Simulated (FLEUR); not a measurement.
# PrBi: parallel and opposed starts, part 2 of 2

Wanted: the moments of PrBi and the energy of each order that was tried.

FLEUR MaX-R8.1; PBE with U = 6.7 eV, J = 0.7 eV on Pr f; all-electron FLAPW, Dirac cores, scalar-relativistic bands.

So far. Step 2 (Run 1 (ferro +)): After 34 cycles the largest moment stands at 1.97 μB.

The database entry behind the starting cell differs from later determinations by our own check (0.1 to 0.3 % short, probably kX units), so it need not match the best structure at ambient conditions.

## Step 3: Order 2, typed as antiferro q=(0,0,1/2) +-

An opposed order shows whether neighbours prefer unlike signs.

The cell is doubled to 4 atoms to hold this order. The mesh is halved along the doubled vector, so that both cells sample the same points. The k list default-1 (kpts.xml, not shown) is a Γ-centred 6×6×3 mesh.

File inp.xml:

```
<?xml version="1.0" encoding="UTF-8" standalone="no"?>
<fleurInput fleurInputVersion="0.39">
   <comment>
      PrBi
   </comment>
   <calculationSetup>
      <cutoffs Kmax="3.6" Gmax="10.8" GmaxXC="10.8" numbands="0"/>
      <scfLoop itmax="130" minDistance="0.0001" maxIterBroyd="15" imix="Anderson" alpha="0.05" precondParam="0.0" spinf="2.0" sdNocoIR="T"/>
      <coreElectrons ctail="T" frcor="F" kcrel="0" coretail_lmax="0"/>
      <xcFunctional name="pbe" relativisticCorrections="F"/>
      <magnetism jspins="2"/>
      <soc l_soc="F" theta="0.0" phi="0.0" spav="F"/>
      <expertModes spex="0" secvar="F"/>
      <geometryOptimization l_f="F" forcealpha="1.0" forcemix="BFGS" epsdisp="0.00001" epsforce="0.00001"/>
      <ldaU l_linMix="F" mixParam="0.05" spinf="1.0"/>
   </calculationSetup>
   <cell>
      <bzIntegration valenceElectrons="56.0" mode="hist" fermiSmearingEnergy="0.00183747">
         <kPointListSelection listName="default-1"/>
         <xi:include xmlns:xi="http://www.w3.org/2001/XInclude" href="kpts.xml"> </xi:include>
      </bzIntegration>
      <xi:include xmlns:xi="http://www.w3.org/2001/XInclude" href="sym.xml"> </xi:include>
      <bulkLattice scale="1.0">
         <bravaisMatrix>
            <row-1>    0.0000000000000000     6.0924770257103997     6.0924770257103997</row-1>
            <row-2>    6.0924770257103997     0.0000000000000000     6.0924770257103997</row-2>
            <row-3>   12.1849540514207995    12.1849540514207995     0.0000000000000000</row-3>
         </bravaisMatrix>
      </bulkLattice>
   </cell>
   <atomSpecies>
      <species name="Praseodymi2.001" element="Pr" atomicNumber="59">
         <mtSphere radius="2.8" gridPoints="925" logIncrement="0.014"/>
         <atomicCutoffs lmax="10" lnonsphr="8"/>
         <electronConfig flipSpins="F">
            <coreConfig>(1s1/2) (2s1/2) (2p1/2) (2p3/2) (3s1/2) (3p1/2) (3p3/2) (4s1/2) (3d3/2) (3d5/2) (4p1/2) (4p3/2) (4d3/2) (4d5/2)</coreConfig>
            <valenceConfig>(5s1/2) (5p1/2) (5p3/2) (6s1/2) (4f5/2) (4f7/2)</valenceConfig>
            <stateOccupation state="(4f5/2)" spinUp="0.7862142857143" spinDown="0.4995"/>
            <stateOccupation state="(4f7/2)" spinUp="1.7142857142857" spinDown="0.0"/>
         </electronConfig>
         <energyParameters s="6" p="6" d="5" f="4"/>
         <ldaU l="3" U="6.7" J="0.7" l_amf="F"/>
         <lo type="SCLO" l="0" n="5" eDeriv="0"/>
         <lo type="SCLO" l="1" n="5" eDeriv="0"/>
      </species>
      <species name="Praseodymi-2.001" element="Pr" atomicNumber="59">
         <mtSphere radius="2.8" gridPoints="925" logIncrement="0.014"/>
         <atomicCutoffs lmax="10" lnonsphr="8"/>
         <electronConfig flipSpins="F">
            <coreConfig>(1s1/2) (2s1/2) (2p1/2) (2p3/2) (3s1/2) (3p1/2) (3p3/2) (4s1/2) (3d3/2) (3d5/2) (4p1/2) (4p3/2) (4d3/2) (4d5/2)</coreConfig>
            <valenceConfig>(5s1/2) (5p1/2) (5p3/2) (6s1/2) (4f5/2) (4f7/2)</valenceConfig>
            <stateOccupation state="(4f5/2)" spinUp="0.4995" spinDown="0.7862142857143"/>
            <stateOccupation state="(4f7/2)" spinUp="0.0" spinDown="1.7142857142857"/>
         </electronConfig>
         <energyParameters s="6" p="6" d="5" f="4"/>
         <ldaU l="3" U="6.7" J="0.7" l_amf="F"/>
         <lo type="SCLO" l="0" n="5" eDeriv="0"/>
         <lo type="SCLO" l="1" n="5" eDeriv="0"/>
      </species>
      <species name="Bismuth (Bi)" element="Bi" atomicNumber="83">
         <mtSphere radius="2.8" gridPoints="925" logIncrement="0.015"/>
         <atomicCutoffs lmax="10" lnonsphr="8"/>
         <electronConfig flipSpins="F">
            <coreConfig>(1s1/2) (2s1/2) (2p1/2) (2p3/2) (3s1/2) (3p1/2) (3p3/2) (4s1/2) (3d3/2) (3d5/2) (4p1/2) (4p3/2) (5s1/2) (4d3/2) (4d5/2) (5p1/2) (5p3/2) (4f5/2) (4f7/2)</coreConfig>
            <valenceConfig>(6s1/2) (5d3/2) (5d5/2) (6p1/2) (6p3/2)</valenceConfig>
            <stateOccupation state="(6p1/2)" spinUp="0.500000" spinDown="0.500000"/>
            <stateOccupation state="(6p3/2)" spinUp="1.000000" spinDown="1.000000"/>
         </electronConfig>
         <energyParameters s="6" p="6" d="6" f="5"/>
         <lo type="SCLO" l="2" n="5" eDeriv="0"/>
      </species>
   </atomSpecies>
   <atomGroups>
      <atomGroup species="Praseodymi2.001">
         <relPos label="                   1">.0000000000 .0000000000 .0000000000</relPos>
         <force calculate="T" relaxXYZ="TTT"/>
      </atomGroup>
      <atomGroup species="Praseodymi-2.001">
         <relPos label="                   2">.0000000000 .0000000000 1.000/2.000</relPos>
         <force calculate="T" relaxXYZ="TTT"/>
      </atomGroup>
      <atomGroup species="Bismuth (Bi)">
         <relPos label="                   3">1.000/2.000 1.000/2.000 1.000/4.000</relPos>
         <relPos label="                   4">1.000/2.000 1.000/2.000 -1.000/4.000</relPos>
         <force calculate="T" relaxXYZ="TTT"/>
      </atomGroup>
   </atomGroups>
   <output dos="F" band="F" slice="F">
      <bandDOS minEnergy="-.5*Htr" maxEnergy="0.5*Htr" sigma="0.015" storeEVData="T"/>
      <plotting iplot="0" polar="F">
         <plot TwoD="T" vec1="  1.0  0.0  0.0" vec2="  0.0  1.0  0.0" vec3="  0.0  0.0  1.0" zero="  0.0  0.0  0.0" file="plot"/>
      </plotting>
      <moessbauerParams electricFieldGradient="F" isomerShift="F" coreHyperfine="F" valenceHyperfine="F"/>
   </output>
</fleurInput>
```

File crystal.txt:

```
PrBi
&input film=F cartesian=F /
0.00000000000  3.22400000000  3.22400000000
3.22400000000  0.00000000000  3.22400000000
6.44800000000  6.44800000000  0.00000000000
1.8897261246
1.0 1.0 1.0

4
59 0.00000000000  0.00000000000  0.00000000000 : 2.001
59 0.00000000000  0.00000000000  0.50000000000 : -2.001
83 0.50000000000  0.50000000000  0.25000000000
83 0.50000000000  0.50000000000  0.75000000000

&kpt div1=6 div2=6 div3=3 gamma=T /
```

Command:

```bash
OMP_NUM_THREADS=1 inpgen -f crystal.txt > inpgen.log  # inp.xml is then edited as shown
OMP_NUM_THREADS=1 mpirun -n 4 fleur_MPI > fleur.log
```

The program printed:

```text
[banner, memory and clock lines left out]
Welcome to FLEUR        (www.flapw.de)
      MaX-Release 8.1          (www.max-centre.eu)

 ========== k-point set info ==========
 Selected k-point list: default-1
 k-point list type: mesh
 0 x 0 x 0
 Number of k points: 36

 ------------Calculation Setup---------------------------
 Number of PE/node        :            4
 Number of OMP-threads    :            1
 k-points in parallel     :            4
 pe's per k-point         :            1
 No of k-point loops      :            9
 Eigenvalue solver        :       lapack
 Number of basis functions:          763
 Approximate size of matrices (H+S) per k-point:         0.009 GB
 Iteration:     1   Distance:      25.42958845 me/bohr^3
 Iteration:     2   Distance:      21.51539861 me/bohr^3
 Iteration:     3   Distance:      19.77031836 me/bohr^3
 Iteration:     4   Distance:      12.64994857 me/bohr^3
 Iteration:     5   Distance:      11.46669757 me/bohr^3
 Iteration:     6   Distance:       1.76218717 me/bohr^3
 Iteration:     7   Distance:       1.37900680 me/bohr^3
 Iteration:     8   Distance:       0.56146097 me/bohr^3
 Iteration:     9   Distance:       0.53219463 me/bohr^3
 Iteration:    10   Distance:       0.14531883 me/bohr^3
[... 54 iterations left out ...]
 Iteration:    65   Distance:       0.00013152 me/bohr^3
 Iteration:    66   Distance:       0.00012945 me/bohr^3
 Iteration:    67   Distance:       0.00013714 me/bohr^3
 Iteration:    68   Distance:       0.00011403 me/bohr^3
 Iteration:    69   Distance:       0.00010025 me/bohr^3
 Iteration:    70   Distance:       0.00011518 me/bohr^3
 Iteration:    71   Distance:       0.00011579 me/bohr^3
 Iteration:    72   Distance:       0.00011352 me/bohr^3
 Iteration:    73   Distance:       0.00010213 me/bohr^3
 Iteration:    74   Distance:       0.00009879 me/bohr^3

 ********************************************************************
 Run finished successfully
 Stop message:
   all done
 ********************************************************************

--- out.xml (last complete iteration) ---
<iteration numberForCurrentRun="   74" overallNumber="   74">
         [... left out ...]
         <bandgap value="0.0303576629" units="eV"/>
         <sumValenceSingleParticleEnergies value="-15.2387656551" units="Htr"/>
         <FermiEnergy value="0.2971386582" units="Htr"/>
         <valenceDensity>
            <mtCharges spin="1">
               <mtCharge atomType="1" total="6.3749229" s="1.0379402" p="2.8953394" d="0.4187784" f="2.0211001"/>
               <mtCharge atomType="2" total="4.3231323" s="1.0337735" p="2.8840028" d="0.3714233" f="0.0320837"/>
               <mtCharge atomType="3" total="6.7742892" s="0.7742844" p="1.0243985" d="4.9687451" f="0.0053126"/>
            </mtCharges>
            <mtCharges spin="2">
               <mtCharge atomType="1" total="4.3231321" s="1.0337735" p="2.8840028" d="0.3714231" f="0.0320837"/>
               <mtCharge atomType="2" total="6.3749231" s="1.0379402" p="2.8953394" d="0.4187786" f="2.0211001"/>
               <mtCharge atomType="3" total="6.7742892" s="0.7742844" p="1.0243985" d="4.9687451" f="0.0053126"/>
            </mtCharges>
            <spinDependentCharge spin="1" total="28.0000000" interstitial="3.7533664" mtSpheres="24.2466337"/>
            <spinDependentCharge spin="2" total="28.0000000" interstitial="3.7533663" mtSpheres="24.2466337"/>
            <totalCharge value="56.0000000000"/>
         </valenceDensity>
         [... left out ...]
         <magneticMomentsInMTSpheres units="muBohr">
            <globalMagMoment atomType="1" vec="0.00000   0.00000   2.05179"/>
            <localMagMoment atomType="1" vec="0.00000   0.00000   2.05179"/>
            <globalMagMoment atomType="2" vec="0.00000   0.00000  -2.05179"/>
            <localMagMoment atomType="2" vec="0.00000   0.00000  -2.05179"/>
            <globalMagMoment atomType="3" vec="0.00000   0.00000   0.00000"/>
            <localMagMoment atomType="3" vec="0.00000   0.00000   0.00000"/>
         </magneticMomentsInMTSpheres>
         [... left out ...]
         <totalEnergy value="   -61648.7337202061" units="Htr">
            <sumOfEigenvalues value="   -38142.5104225700">
               <coreElectrons value="-38127.2716569149"/>
               <valenceElectrons value="-15.2387656551"/>
            </sumOfEigenvalues>
            <densityCoulombPotentialIntegral value="-106910.6446541238"/>
            <densityEffectivePotentialIntegral value="-108520.6760658417"/>
            <chargeDenXCDenIntegral value="-1230.9221919062"/>
            <FockExchangeEnergyValence value="0.0000000000"/>
            <FockExchangeEnergyCore value="0.0000000000"/>
         [... left out ...]
            <dftUCorrection value="-0.4048385464"/>
            <tkbTimesEntropy value="0.0003808870"/>
            <freeEnergy value="-61648.7341010931"/>
            <extrapolationTo0K value="-61648.7339106496"/>
         </totalEnergy>
         [... left out ...]
         <ldaUDensityMatrixConvergence>
            <distance spin="1" distance="0.000017"/>
            <distance spin="2" distance="0.000017"/>
         </ldaUDensityMatrixConvergence>
         <densityConvergence units="me/bohr^3">
            <chargeDensity spin="1" distance="0.0000636950"/>
            <chargeDensity spin="2" distance="0.0000635062"/>
            <overallChargeDensity distance="0.0000801349"/>
            <spinDensity distance="0.0000987855"/>
         </densityConvergence>
      </iteration>
```

The job ended after 5.7 min (4 MPI ranks of Intel Xeon Platinum 8488C (Sapphire Rapids), shared host; peak memory 0.58 GiB; 23 min of CPU time).

Spin moment in the muffin-tin sphere by atom:

```tsv
atom	spin moment in the muffin-tin sphere (μB)
Pr1	2.05
Pr2	-2.05
Bi3	0.00
Bi4	0.00
```

Numbers from this step:

| Quantity | Value |
| --- | --- |
| free energy | -1677547.5152 eV |
| program's band gap on this mesh (in a metal only a level spacing) | 0.03036 eV |
| magnetization | 0 μB |
| final state | antiferromagnetic |

It lies 1748 meV a seeded atom under the first start (under a U so large a difference can come mostly from another filling of the orbitals), and its largest moment is 2.05 μB against 1.97 μB.

## Step 4: Start 3: antiferro q=(0,1/2,1/2) +-

Reversing part of the moments tests the sign of the couplings between them.

The cell is doubled to 4 atoms to hold this order. The mesh is halved along the doubled vector, so that both cells sample the same points. The k list default-1 (kpts.xml, not shown) is a Γ-centred 6×3×6 mesh.

inp.xml, as its differences from that of step 3:

```diff
@@ -25,4 +25,4 @@
             <row-1>    0.0000000000000000     6.0924770257103997     6.0924770257103997</row-1>
-            <row-2>    6.0924770257103997     0.0000000000000000     6.0924770257103997</row-2>
-            <row-3>   12.1849540514207995    12.1849540514207995     0.0000000000000000</row-3>
+            <row-2>   12.1849540514207995     0.0000000000000000    12.1849540514207995</row-2>
+            <row-3>   12.1849540514207995     6.0924770257103997     6.0924770257103997</row-3>
          </bravaisMatrix>
@@ -78,3 +78,3 @@
       <atomGroup species="Praseodymi-2.001">
-         <relPos label="                   2">.0000000000 .0000000000 1.000/2.000</relPos>
+         <relPos label="                   2">.0000000000 1.000/2.000 .0000000000</relPos>
          <force calculate="T" relaxXYZ="TTT"/>
@@ -82,4 +82,7 @@
       <atomGroup species="Bismuth (Bi)">
-         <relPos label="                   3">1.000/2.000 1.000/2.000 1.000/4.000</relPos>
-         <relPos label="                   4">1.000/2.000 1.000/2.000 -1.000/4.000</relPos>
+         <relPos label="                   3">1.000/2.000 .0000000000 1.000/2.000</relPos>
+         <force calculate="T" relaxXYZ="TTT"/>
+      </atomGroup>
+      <atomGroup species="Bismuth (Bi)">
+         <relPos label="                   4">1.000/2.000 1.000/2.000 1.000/2.000</relPos>
          <force calculate="T" relaxXYZ="TTT"/>
```

File crystal.txt:

```
PrBi
&input film=F cartesian=F /
0.00000000000  3.22400000000  3.22400000000
6.44800000000  0.00000000000  6.44800000000
6.44800000000  3.22400000000  3.22400000000
1.8897261246
1.0 1.0 1.0

4
59 0.00000000000  0.00000000000  0.00000000000 : 2.001
59 0.00000000000  0.50000000000  0.00000000000 : -2.001
83 0.50000000000  0.00000000000  0.50000000000
83 0.50000000000  0.50000000000  0.50000000000

&kpt div1=6 div2=3 div3=6 gamma=T /
```

The program printed:

```text
[banner, memory and clock lines left out]
Welcome to FLEUR        (www.flapw.de)
      MaX-Release 8.1          (www.max-centre.eu)

 ========== k-point set info ==========
 Selected k-point list: default-1
 k-point list type: mesh
 0 x 0 x 0
 Number of k points: 36

 [... set-up left out ...]
 Iteration:     1   Distance:      25.42218094 me/bohr^3
 Iteration:     2   Distance:      21.52102270 me/bohr^3
 Iteration:     3   Distance:      19.76005505 me/bohr^3
 Iteration:     4   Distance:      12.65303299 me/bohr^3
 Iteration:     5   Distance:      18.95425738 me/bohr^3
[...]
[... left out ...]
            <freeEnergy value="-61648.7340898446"/>
            <extrapolationTo0K value="-61648.7338932167"/>
         </totalEnergy>
         [... left out ...]
         <ldaUDensityMatrixConvergence>
            <distance spin="1" distance="0.000086"/>
            <distance spin="2" distance="0.000086"/>
         </ldaUDensityMatrixConvergence>
         <densityConvergence units="me/bohr^3">
            <chargeDensity spin="1" distance="0.0005570071"/>
            <chargeDensity spin="2" distance="0.0005580106"/>
            <overallChargeDensity distance="0.0007835996"/>
            <spinDensity distance="0.0007932447"/>
         </densityConvergence>
      </iteration>
```

It took 11 min on 4 MPI ranks; peak memory 0.58 GiB.

The run stopped without converging, so none of its numbers is a property of the system.

After 130 cycles the density distance stands at 7.9e-4 me/bohr³, above the threshold of 0.0001.

## Step 5: The states side by side

Free energies are divided by the number of seeded atoms, so that cells of unlike size compare. Wavevectors q in the names are fractions of the primitive cell's reciprocal vectors.

Orders:

```tsv
start	final state	typed order kept	energy over the lowest (meV a seeded atom)	largest sphere moment (μB)	net moment (μB a primitive cell)	mesh matched	CPU time (s)
ferro +	ferromagnetic, with opposed induced moments	yes	1748	1.973	1.962	yes	106.9
antiferro q=(0,0,1/2) +-	antiferromagnetic	yes	0	2.052	0	yes	1359
```

Eigenvalues of the occupation matrices of the first corrected atom:

```tsv
start	majority spin	minority spin
ferro +	0.99 0.31 0.31 0.31 0.01 0.01 0.01	0.01 0.01 0.01 0.00 0.00 0.00 0.00
antiferro q=(0,0,1/2) +-	0.98 0.98 0.02 0.01 0.01 0.00 0.00	0.01 0.01 0.01 0.00 0.00 0.00 0.00
```

## Step 6: What came out

```
moments, largest by run : 1.97, 2.05 μB
spread of the energies  : 1748 meV a seeded atom
```

What this shows: No order can be named lowest. Under a U these runs seem to end in unlike orbital states: the occupations of the corrected shell differ between them, or their energies lie too far apart for exchange. The differences are then no exchange energies. Open f shells have many stationary orbital fillings, so the state need not be the lowest, and spin-only moments miss the orbital part.

[Logs and program files are shortened in this print: banners, set-up blocks, solver, clock and traceback lines can be left out without a mark of their own.]

[Logs are printed without paths, hosts, clocks, repeated set-up lines and the standing remarks that a program may print on its own settings, such as how far it seeks lower states.]

[Hosts, paths, dates, database ids (printed as entryN), source tags and the programs' standing remarks are cut or masked in the printed files.]

[Where a cell is said to come from a database of computed structures, the database is the Materials Project.]
